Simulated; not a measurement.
# LaCr2Si2C: parallel and opposed starts

A self-consistent run ends on one state, which hangs on the start. Several orders of LaCr2Si2C are therefore started and their energies compared.

Method: PBEsol; plane-wave spin-polarised DFT, collinear, default PAW files, self-consistent single point.

In doubt: warnings of the run leave room for a lower electronic state (step 3), so energies may not be the lowest and differences between runs may mislead.

## (1) The structure

It takes space group P4/mmm (No. 123, tetragonal). The conventional cell has a = 4.021 Å, b = 4.021 Å, c = 5.559 Å, α = 90.00°, β = 90.00°, γ = 90.00°. La has 2 C at 2.78 Å and 8 Si at 3.11 Å nearest. Nearest to Cr lie 2 C at 2.01 Å and 4 Si at 2.53 Å. Si has 2 Si at 2.50 to 3.06 Å and 4 Cr at 2.53 Å and 4 La at 3.11 Å nearest. Nearest to C lie 4 Cr at 2.01 Å and 2 La at 2.78 Å. Farther neighbours are not listed.

## (2) Start 1: ferro ++

The first start has every moment pointing the same way.

The input, input.yaml:

```yaml
crystal:
  lattice:
    - [4.02072533, 0.0, 0.0]
    - [0.0, 4.02072533, 0.0]
    - [0.0, 0.0, 5.55902298]
  atoms:
    - { symbol: La, position: [0.0, 0.0, 0.0] }
    - { symbol: Cr, position: [0.0, 0.5, 0.5], spin: 2.5 }
    - { symbol: Cr, position: [0.5, 0.0, 0.5], spin: 2.5 }
    - { symbol: Si, position: [0.5, 0.5, 0.77530299] }
    - { symbol: Si, position: [0.5, 0.5, 0.22469701] }
    - { symbol: C, position: [0.0, 0.0, 0.5] }
magnetization:
  spin_polarized: true
kpoints:
  mp_grid: { grid: [10, 10, 8] }
hamiltonian:
  xc: pbesol
scf:
  occupations: { method: fermi_dirac, width: 0.15 }
  lower_state_search: "off"
checkpoint:
  write: ground.run
  compress: false
  write_wavefunctions: false
  write_every: 100000
```

Run with:

```sh
$ dft run input.yaml --threads 4 --pin off --max-ram 8192MiB --backend cpu --events-out ev --progress --plain --runs-dir out
```

Numbers of over 12 decimals in the logs are rounded to 6 here.

What it wrote:

```text
band count auto-derived: 35 (N_el = 51.0; filled up to band 26; 34 by the electrons, moments and atoms)
Engine: dft, aarch64-unknown-linux-gnu
Pseudopotentials: kind: paw
Pseudopotential: La, paw, valence charge 11, recommended cutoff 420 eV (normal), La.paw
Pseudopotential: Cr, paw, valence charge 14, recommended cutoff 420 eV (normal), Cr.paw
Pseudopotential: Si, paw, valence charge 4, recommended cutoff 420 eV (normal), Si.paw
Pseudopotential: C, paw, valence charge 4, recommended cutoff 420 eV (normal), C.paw
Functional definition: PBEsol
  exchange = pbesol_x
  correlation = pbesol_c
Crystal: 6 atoms, lattice volume = 89.868 Å³
Basis set: ecut = 420 eV, 1771 PW (Γ)
Bands: 35, of which v1, the nominal top of the filled ones, is band 26 counted from 1 (25 counted from 0)
Symmetry: 16 space group operations
Space group: P4/mmm (ITA 123), of the structure as read, at distance tolerance 4.5e-5 Å
Magnetic group: BNS 123.339 (UNI 999), of the structure as read, at distance tolerance 4.5e-5 Å
k-points: 105 of 800
Non-local potential: La, projectors of the file, l = 0: 3, l = 1: 2, l = 2: 2, l = 3: 3
Non-local potential: Cr, projectors of the file, l = 0: 3, l = 1: 2, l = 2: 3, l = 3: 1
Non-local potential: Si, projectors of the file, l = 0: 2, l = 1: 2, l = 2: 2
Non-local potential: C, projectors of the file, l = 0: 2, l = 1: 2, l = 2: 1
PAW form: soft (Blöchl's): semilocal exchange-correlation on the pseudo side does not see the compensation charge
PAW frozen core: La, regenerated for the run's functional, and the local potential with it (the file was generated under x = pbe(κ = 0.804, μ = 0.219515), c = pbe(β = 0.066725))
PAW frozen core: Cr, regenerated for the run's functional, and the local potential with it (the file was generated under x = pbe(κ = 0.804, μ = 0.219515), c = pbe(β = 0.066725))
PAW frozen core: Si, regenerated for the run's functional, and the local potential with it (the file was generated under x = pbe(κ = 0.804, μ = 0.219515), c = pbe(β = 0.066725))
PAW frozen core: C, regenerated for the run's functional, and the local potential with it (the file was generated under x = pbe(κ = 0.804, μ = 0.219515), c = pbe(β = 0.066725))
PAW one-centre angular grid: La, 590 points (default); XC on 64 Gauss nodes
PAW one-centre angular grid: Cr, 590 points (default); XC on 64 Gauss nodes
PAW one-centre angular grid: Si, 110 points (default); XC on 64 Gauss nodes
PAW one-centre angular grid: C, 110 points (default); XC on 64 Gauss nodes
Initial density: superposition of atomic densities (chi_scale 0.1, normalization cell, long waves kept (reshape's long-wave potential 0.04 eV rms))
Starting moments: Σ|m| = 5 μB on 2 of 6 sites
Initial wavefunctions: pseudopotential atomic-orbital guess
Functional: x = pbesol(κ = 0.804, μ = 0.123457), c = pbesol(β = 0.046)
SCF iter   1: F=—  HF=-14368.805712 eV  |F-HF|=—  |Δ(HF+E_count)|=         —  Δρ=2.87e-1 (↑2.87e-1 ↓1.05e-1)  dr2=2.33e2  dr2_m=9.91e0  M=1.050 μB ∫|m|=1.289 μB  β_m=0.30  ethr=3.10e-3  ⟨swp⟩=5.6  Hψ=27954  notcnv=0
preconditioner: auto → Kerker (q_TF=auto, 2.482 Å⁻¹)  [metal: Δε(μ)=0.004 eV  Ē_g=8.165 eV  σ=0.150 eV  W_gap=0.01  n_scr=28 (ndim 8)  ℏωp=22.5 eV  f_vac=0.000  D(μ)=9.15/eV (n_scr^D=122)]
spin=Collinear: Kerker preconditioning applied to the charge; magnetization (m = ρ↑ − ρ↓) channel mixes plain (no charge-response kernel on spin).
SCF iter   2: F=—  HF=-14354.046481 eV  |F-HF|=—  |Δ(HF+E_count)|=    1.48e1  Δρ=7.39e-2 (↑4.52e-2 ↓7.39e-2)  dr2=1.03e1  dr2_m=4.27e-1  M=2.541 μB ∫|m|=3.303 μB  β_m=0.30  ethr=3.10e-3  ⟨swp⟩=8.0  Hψ=36347  notcnv=0  defer=35
SCF iter   3: F=—  HF=-14352.762877 eV  |F-HF|=—  |Δ(HF+E_count)|=    1.28e0  Δρ=3.82e-2 (↑3.82e-2 ↓2.79e-2)  dr2=2.10e0  dr2_m=4.61e-1  M=2.481 μB ∫|m|=3.050 μB  β_m=0.30  ethr=3.10e-3  ⟨swp⟩=6.6  Hψ=20764  notcnv=0  defer=24
SCF iter   4: F=—  HF=-14352.465642 eV  |F-HF|=—  |Δ(HF+E_count)|=   2.97e-1  Δρ=2.48e-2 (↑2.32e-2 ↓2.48e-2)  dr2=7.75e-1  dr2_m=2.47e-1  M=2.411 μB ∫|m|=3.027 μB  β_m=0.30  ethr=3.10e-3  ⟨swp⟩=4.1  Hψ=11417  notcnv=0  defer=13
SCF iter   5: F=—  HF=-14352.192451 eV  |F-HF|=—  |Δ(HF+E_count)|=   2.73e-1  Δρ=1.82e-2 (↑1.08e-2 ↓1.82e-2)  dr2=1.27e-1  dr2_m=1.59e-1  M=2.311 μB ∫|m|=2.964 μB  β_m=0.30  ethr=1.52e-3  ⟨swp⟩=6.7  Hψ=24621  notcnv=0  defer=11
SCF iter   6: F=—  HF=-14352.209680 eV  |F-HF|=—  |Δ(HF+E_count)|=   1.72e-2  Δρ=1.35e-2 (↑1.00e-2 ↓1.35e-2)  dr2=3.29e-2  dr2_m=1.10e-1  M=2.247 μB ∫|m|=2.893 μB  β_m=0.30  ethr=2.49e-4  ⟨swp⟩=2.2  Hψ=9364  notcnv=0  defer=2
SCF iter   7: F=—  HF=-14352.221729 eV  |F-HF|=—  |Δ(HF+E_count)|=   1.20e-2  Δρ=9.84e-3 (↑9.84e-3 ↓9.56e-3)  dr2=1.96e-3  dr2_m=7.70e-2  M=2.195 μB ∫|m|=2.832 μB  β_m=0.30  ethr=6.45e-5  ⟨swp⟩=3.1  Hψ=13222  notcnv=0  defer=6
SCF iter   8: F=—  HF=-14352.230958 eV  |F-HF|=—  |Δ(HF+E_count)|=   9.23e-3  Δρ=8.47e-3 (↑8.47e-3 ↓7.67e-3)  dr2=1.08e-3  dr2_m=5.36e-2  M=2.147 μB ∫|m|=2.780 μB  β_m=0.30  ethr=3.85e-6  ⟨swp⟩=2.2  Hψ=12359  notcnv=0
Mixer restart at iter 8: flushing history
spin-set hold released at iteration 8 (site moments contracting): the magnetisation degrees of freedom join the quasi-Newton model from the next iteration; the mixer history was flushed
SCF iter   9: F=—  HF=-14352.237463 eV  |F-HF|=—  |Δ(HF+E_count)|=   6.50e-3  Δρ=6.95e-3 (↑6.95e-3 ↓6.67e-3)  dr2=3.57e-4  dr2_m=3.81e-2  M=2.103 μB ∫|m|=2.732 μB  β_m=0.44  ethr=2.12e-6  ⟨swp⟩=2.3  Hψ=11962  notcnv=0
SCF iter  10: F=—  HF=-14352.252376 eV  |F-HF|=—  |Δ(HF+E_count)|=   1.49e-2  Δρ=5.30e-3 (↑5.30e-3 ↓1.99e-3)  dr2=1.26e-2  dr2_m=1.06e-2  M=1.932 μB ∫|m|=2.521 μB  β_m=0.55  ethr=6.99e-7  ⟨swp⟩=3.1  Hψ=15866  notcnv=0
SCF iter  11: F=—  HF=-14352.255404 eV  |F-HF|=—  |Δ(HF+E_count)|=   3.03e-3  Δρ=2.09e-3 (↑9.32e-4 ↓2.09e-3)  dr2=4.38e-3  dr2_m=1.50e-3  M=1.810 μB ∫|m|=2.376 μB  β_m=0.78  ethr=6.99e-7  ⟨swp⟩=2.7  Hψ=15213  notcnv=0
SCF iter  12: F=—  HF=-14352.257726 eV  |F-HF|=—  |Δ(HF+E_count)|=   2.32e-3  Δρ=1.25e-3 (↑8.96e-4 ↓1.25e-3)  dr2=3.49e-4  dr2_m=9.19e-4  M=1.727 μB ∫|m|=2.254 μB  β_m=0.89  ethr=6.99e-7  ⟨swp⟩=2.5  Hψ=14003  notcnv=0
SCF iter  13: F=—  HF=-14352.259892 eV  |F-HF|=—  |Δ(HF+E_count)|=   2.17e-3  Δρ=6.91e-4 (↑6.91e-4 ↓2.20e-4)  dr2=3.94e-4  dr2_m=1.53e-4  M=1.574 μB ∫|m|=2.035 μB  β_m=0.94  ethr=6.84e-7  ⟨swp⟩=3.0  Hψ=15755  notcnv=0
SCF iter  14: F=—  HF=-14352.260191 eV  |F-HF|=—  |Δ(HF+E_count)|=   3.00e-4  Δρ=1.92e-4 (↑1.92e-4 ↓8.23e-5)  dr2=5.02e-5  dr2_m=1.09e-5  M=1.499 μB ∫|m|=1.933 μB  β_m=0.93  ethr=6.84e-7  ⟨swp⟩=2.4  Hψ=12410  notcnv=0
SCF iter  15: F=—  HF=-14352.260216 eV  |F-HF|=—  |Δ(HF+E_count)|=   2.49e-5  Δρ=4.71e-5 (↑4.71e-5 ↓3.61e-5)  dr2=4.57e-6  dr2_m=4.79e-7  M=1.477 μB ∫|m|=1.903 μB  β_m=0.96  ethr=9.84e-8  ⟨swp⟩=2.3  Hψ=12275  notcnv=0
SCF iter  16: F=—  HF=-14352.260217 eV  |F-HF|=—  |Δ(HF+E_count)|=   3.56e-7  Δρ=3.07e-5 (↑3.07e-5 ↓1.55e-5)  dr2=1.94e-6  dr2_m=8.68e-8  M=1.475 μB ∫|m|=1.901 μB  β_m=0.91  ethr=8.96e-9  ⟨swp⟩=2.0  Hψ=10167  notcnv=0
SCF iter  17: F=—  HF=-14352.260217 eV  |F-HF|=—  |Δ(HF+E_count)|=   1.41e-7  Δρ=6.95e-6 (↑5.50e-6 ↓6.95e-6)  dr2=1.73e-7  dr2_m=3.17e-9  M=1.475 μB ∫|m|=1.902 μB  β_m=0.93  ethr=3.81e-9  ⟨swp⟩=2.0  Hψ=9436  notcnv=0
SCF iter  18: F=-14352.260217 eV  HF=-14352.260217 eV  |F-HF|=2.06e-8  |Δ(HF+E_count)|=   2.57e-9  Δρ=2.58e-6 (↑1.91e-6 ↓2.58e-6)  dr2=2.18e-8  dr2_m=4.06e-10  M=1.476 μB ∫|m|=1.902 μB  ethr=1.96e-10  ⟨swp⟩=2.2  Hψ=13658  notcnv=0
SCF 1 converged in 18 iterations: F = -14352.260217 eV  dr2 = 2.18e-8
  greatest PAW one-centre occupation: 1.000 electrons in one spin orbital (limit 2), on the Cr atom at site 2 (counted from 0), in its partial waves of l = 0
SCF converged after 18 iterations
Magnetization: 1.4756 μB (26.2378 up, 24.7622 down)
Absolute magnetization: 1.9031 μB (∫|ρ↑−ρ↓|, with the PAW one-centre terms)
Spin contamination: 0.0825 ħ² per cell (⟨S²⟩ above its minimum at these occupations)
Per-site moments (μB) at R_I (Å): [(-0.00994853, 1.146548489625), (0.681779, 0.829275), (0.681779, 0.829275), (-0.027755, 1.030504), (-0.027755, 1.030504), (-0.085906, 0.829275)]
Free energy (F): -14352.260217 eV
Harris-Foulkes:  -14352.260217 eV  (|F-HF|=2.06e-8)
Internal energy: -14351.914701 eV  (E = F + TS)
E sigma→0 (E₀):  -14352.087459 eV
Entropy (-TS):   -0.345516 eV (-57.586 meV/atom)
Fermi energy:    13.428202 eV
--- Per-component energies (eV) ---
  E_band       = -378.085071
  E_kinetic    = 1047.889658
  E_local      = -4461.928600  (includes V_loc(G=0)·N_el)
  E_nonlocal   = 335.357460
  E_hartree    = 1956.253218
  E_xc         = -575.261631
  E_vxc        = -658.849894  (∫ρ·V_xc dr)
  E_paw        = -8755.429252  (= ΣΔE_a)
  E_vpaw       = -553.073023  (= ΣTr[D̂ρ^β])
  E_aug_tail   = 0.000663  (compensation charges beyond the density's cutoff)
  E_ewald      = -3899.369947
  E_core_change = 0.573730  (= ΣΔE_core)
  E_smearing   = -0.345516  (= −TS)
  E_closure    = -0.000000  (closes the sum)
  Σ components = -14352.260217   (vs F -14352.260217, Δ=0.00e0)
```

The job ended after 24 s (4 threads of Arm Neoverse V1, shared host; peak memory 0.74 GiB; 92 s of CPU time).

Site moment by atom:

```csv
atom,site moment (μB)
La1,-0.010
Cr2,0.682
Cr3,0.682
Si4,-0.028
Si5,-0.028
C6,-0.086
```

The run ends ferromagnetic, with moments up to 0.682 μB.

## (3) Start 2: antiferro +−

Opposed moments come next; the k mesh has the same density, so that energies compare.

Edit input.yaml of step 2 so:

```diff
@@ -8,3 +8,3 @@
     - { symbol: Cr, position: [0.0, 0.5, 0.5], spin: 2.5 }
-    - { symbol: Cr, position: [0.5, 0.0, 0.5], spin: 2.5 }
+    - { symbol: Cr, position: [0.5, 0.0, 0.5], spin: -2.5 }
     - { symbol: Si, position: [0.5, 0.5, 0.77530299] }
```

What it wrote:

```text
[...]
Crystal: 6 atoms, lattice volume = 89.868 Å³
Basis set: ecut = 420 eV, 1771 PW (Γ)
Bands: 35, of which v1, the nominal top of the filled ones, is band 26 counted from 1 (25 counted from 0)
Symmetry: 8 space group operations
[...]
k-points: 180 of 800
[...]
Starting moments: Σ|m| = 5 μB on 2 of 6 sites
Starting magnetic order: altermagnet, d-wave, planar spin-momentum locking; spin-degenerate planes through Γ normal to [1 -1 0], [1 1 0] of the run's lattice
[...]
SCF iter   1: F=—  HF=-14368.815909 eV  |F-HF|=—  |Δ(HF+E_count)|=         —  Δρ=2.18e-1 (↑2.18e-1 ↓2.18e-1)  dr2=2.36e2  dr2_m=1.00e1  M=-0.000 μB ∫|m|=1.042 μB  β_m=0.30  ethr=3.10e-3  ⟨swp⟩=5.6  Hψ=48249  notcnv=0
[...]
SCF iter  31: F=-14352.246337 eV  HF=-14352.246337 eV  |F-HF|=2.36e-11  |Δ(HF+E_count)|=  4.91e-10  Δρ=1.73e-7 (↑1.73e-7 ↓1.12e-7)  dr2=3.00e-11  dr2_m=1.16e-11  M=-0.000 μB ∫|m|=0.000 μB  ethr=1.00e-12  ⟨swp⟩=1.0  Hψ=37766  notcnv=0
WARN: the starting moments were not kept: the SCF closed with an absolute magnetisation of 6.2e-5 μB, where they sum to 5 μB in size (2 sites). That is at most 0.1 of that sum. Measured as dr2_m measures the in/out step, that magnetisation stands 1.5e-9 eV from none, at or under the dr2_threshold of 1.0e-7 eV: it is no larger than a step whose dr2_m would equal this threshold. The system may hold no moment; this SCF  [...]
The SCF converged. Along the directions that its mixing steps explored, a Ritz value of the dielectric operator 1 − χ₀K read negative at each of the last 4 readings (its real part and the size of its imaginary part sum to between -0.080 and -0.076).
SCF 1 converged in 31 iterations: F = -14352.246337 eV  dr2 = 3.00e-11
[...]
No search for a lower state was made along the close's negative reading: the deck asks for none (scf.lower_state_search: off) (following: asked_to_warn; scf.lower_state_search in the input reference).
SCF converged after 31 iterations
Magnetization: -0.0000 μB (25.5000 up, 25.5000 down)
Absolute magnetization: 0.0001 μB (∫|ρ↑−ρ↓|, with the PAW one-centre terms)
[...]
Per-site moments (μB) at R_I (Å): [(2.716081921140328e-7, 1.146548489625), (-1.96354127952722e-5, 0.829275), (-2.5297599745382394e-5, 0.829275), (9.086992899115308e-7, 1.030504), (9.086992899496429e-7, 1.030504), (2.655689268608796e-6, 0.829275)]
Free energy (F): -14352.246337 eV
[...]
Internal energy: -14351.863630 eV  (E = F + TS)
E sigma→0 (E₀):  -14352.054983 eV
Entropy (-TS):   -0.382707 eV (-63.784 meV/atom)
Fermi energy:    13.424394 eV
[...]
```

The job ended after 76 s (4 threads; peak memory 1 GiB).

The site moment vanishes on all atoms.

The run ends non-magnetic by the rule used here (no moment over 0.15 μB; the largest is 0.000), 2.31 meV an atom above the first run in free energy.

## (4) Order 3, typed as antiferro q=(0,0,1/2) +−+−

Wavevectors q are in fractions of the reciprocal vectors of the first cell as typed.

The cell is doubled to 12 atoms to hold this order.

input.yaml, the sections that differ from step 3:

```yaml
crystal:
  lattice:
    - [4.02072533, 0.0, 0.0]
    - [0.0, 4.02072533, 0.0]
    - [0.0, 0.0, 11.11804596]
  atoms:
    - { symbol: La, position: [0.0, 0.0, 0.0] }
    - { symbol: La, position: [0.0, 0.0, 0.5] }
    - { symbol: Cr, position: [0.0, 0.5, 0.25], spin: 2.5 }
    - { symbol: Cr, position: [0.0, 0.5, 0.75], spin: -2.5 }
    - { symbol: Cr, position: [0.5, 0.0, 0.25], spin: 2.5 }
    - { symbol: Cr, position: [0.5, 0.0, 0.75], spin: -2.5 }
    - { symbol: Si, position: [0.5, 0.5, 0.387651495] }
    - { symbol: Si, position: [0.5, 0.5, 0.887651495] }
    - { symbol: Si, position: [0.5, 0.5, 0.112348505] }
    - { symbol: Si, position: [0.5, 0.5, 0.612348505] }
    - { symbol: C, position: [0.0, 0.0, 0.25] }
    - { symbol: C, position: [0.0, 0.0, 0.75] }
kpoints:
  mp_grid: { grid: [10, 10, 4] }
# magnetization, hamiltonian, scf, checkpoint: as in step 3
```

What it wrote:

```text
[...]
Crystal: 12 atoms, lattice volume = 179.737 Å³
Basis set: ecut = 420 eV, 3533 PW (Γ)
Bands: 71, of which v1, the nominal top of the filled ones, is band 51 counted from 1 (50 counted from 0)
Symmetry: 16 space group operations
[...]
k-points: 63 of 400
[...]
Starting moments: Σ|m| = 10 μB on 4 of 12 sites
[...]
Free energy (F): -28704.530482 eV
[...]
Internal energy: -28703.858873 eV  (E = F + TS)
E sigma→0 (E₀):  -28704.194677 eV
Entropy (-TS):   -0.671609 eV (-55.967 meV/atom)
Fermi energy:    13.427406 eV
[...]
[key lines of the parts left out:]
SCF converged after 19 iterations
Magnetization: 0.0002 μB (51.0001 up, 50.9999 down)
```

It took 72 s on 4 threads; peak memory 1.4 GiB; 4.7 min of CPU time.

Site moment by atom:

```csv
atom,site moment (μB)
La1,0.000
La2,0.000
Cr3,0.747
Cr4,-0.747
Cr5,0.747
Cr6,-0.747
Si7,-0.023
Si8,0.023
Si9,-0.023
Si10,0.023
C11,-0.094
C12,0.094
```

The run ends antiferromagnetic, with moments up to 0.747 μB, 0.837 meV an atom below the first run in free energy.

## (5) Order 4, typed as antiferro q=(0,1/2,0) +−+−

A self-consistent run from these starting moments shows which magnetic state they lead to.

The cell is doubled to 12 atoms to hold this order.

This run holds the same structure in another cell (b 4.021 → 8.041 Å, c 11.118 → 5.559 Å).

input.yaml, the sections that differ from step 4:

```yaml
crystal:
  lattice:
    - [4.02072533, 0.0, 0.0]
    - [0.0, 8.04145066, 0.0]
    - [0.0, 0.0, 5.55902298]
  atoms:
    - { symbol: La, position: [0.0, 0.0, 0.0] }
    - { symbol: La, position: [0.0, 0.5, 0.0] }
    - { symbol: Cr, position: [0.0, 0.25, 0.5], spin: 2.5 }
    - { symbol: Cr, position: [0.0, 0.75, 0.5], spin: -2.5 }
    - { symbol: Cr, position: [0.5, 0.0, 0.5], spin: 2.5 }
    - { symbol: Cr, position: [0.5, 0.5, 0.5], spin: -2.5 }
    - { symbol: Si, position: [0.5, 0.25, 0.77530299] }
    - { symbol: Si, position: [0.5, 0.75, 0.77530299] }
    - { symbol: Si, position: [0.5, 0.25, 0.22469701] }
    - { symbol: Si, position: [0.5, 0.75, 0.22469701] }
    - { symbol: C, position: [0.0, 0.0, 0.5] }
    - { symbol: C, position: [0.0, 0.5, 0.5] }
kpoints:
  mp_grid: { grid: [10, 5, 8] }
# magnetization, hamiltonian, scf, checkpoint: as in step 4
```

What it wrote:

```text
[...]
Crystal: 12 atoms, lattice volume = 179.737 Å³
Basis set: ecut = 420 eV, 3525 PW (Γ)
Bands: 71, of which v1, the nominal top of the filled ones, is band 51 counted from 1 (50 counted from 0)
Symmetry: 4 space group operations
[...]
k-points: 90 of 400 (time reversal used)
[...]
Starting moments: Σ|m| = 10 μB on 4 of 12 sites
[...]
Free energy (F): -28704.492673 eV
[...]
Internal energy: -28703.727260 eV  (E = F + TS)
E sigma→0 (E₀):  -28704.109967 eV
Entropy (-TS):   -0.765413 eV (-63.784 meV/atom)
Fermi energy:    13.424396 eV
[...]
[key lines of the parts left out:]
SCF converged after 28 iterations
Magnetization: 0.0000 μB (51.0000 up, 51.0000 down)
```

The job ended after 2.4 min (4 threads; peak memory 1.5 GiB; 9.5 min of CPU time).

The run ends non-magnetic by the rule used here (no moment over 0.15 μB; the largest is 0.000), 2.31 meV an atom above the first run in free energy.

[end of part 1 of 2]

[Logs and program files are shortened in this print: banners, set-up blocks, solver, clock and traceback lines can be left out without a mark of their own.]

[Logs are printed without paths, hosts, clocks, repeated set-up lines and the standing remarks that a program may print on its own settings, such as how far it seeks lower states.]

[Hosts, paths, dates, database ids (printed as entryN), source tags and the programs' standing remarks are cut or masked in the printed files.]

[Where a cell is said to come from a database of computed structures, the database is the Materials Project.]
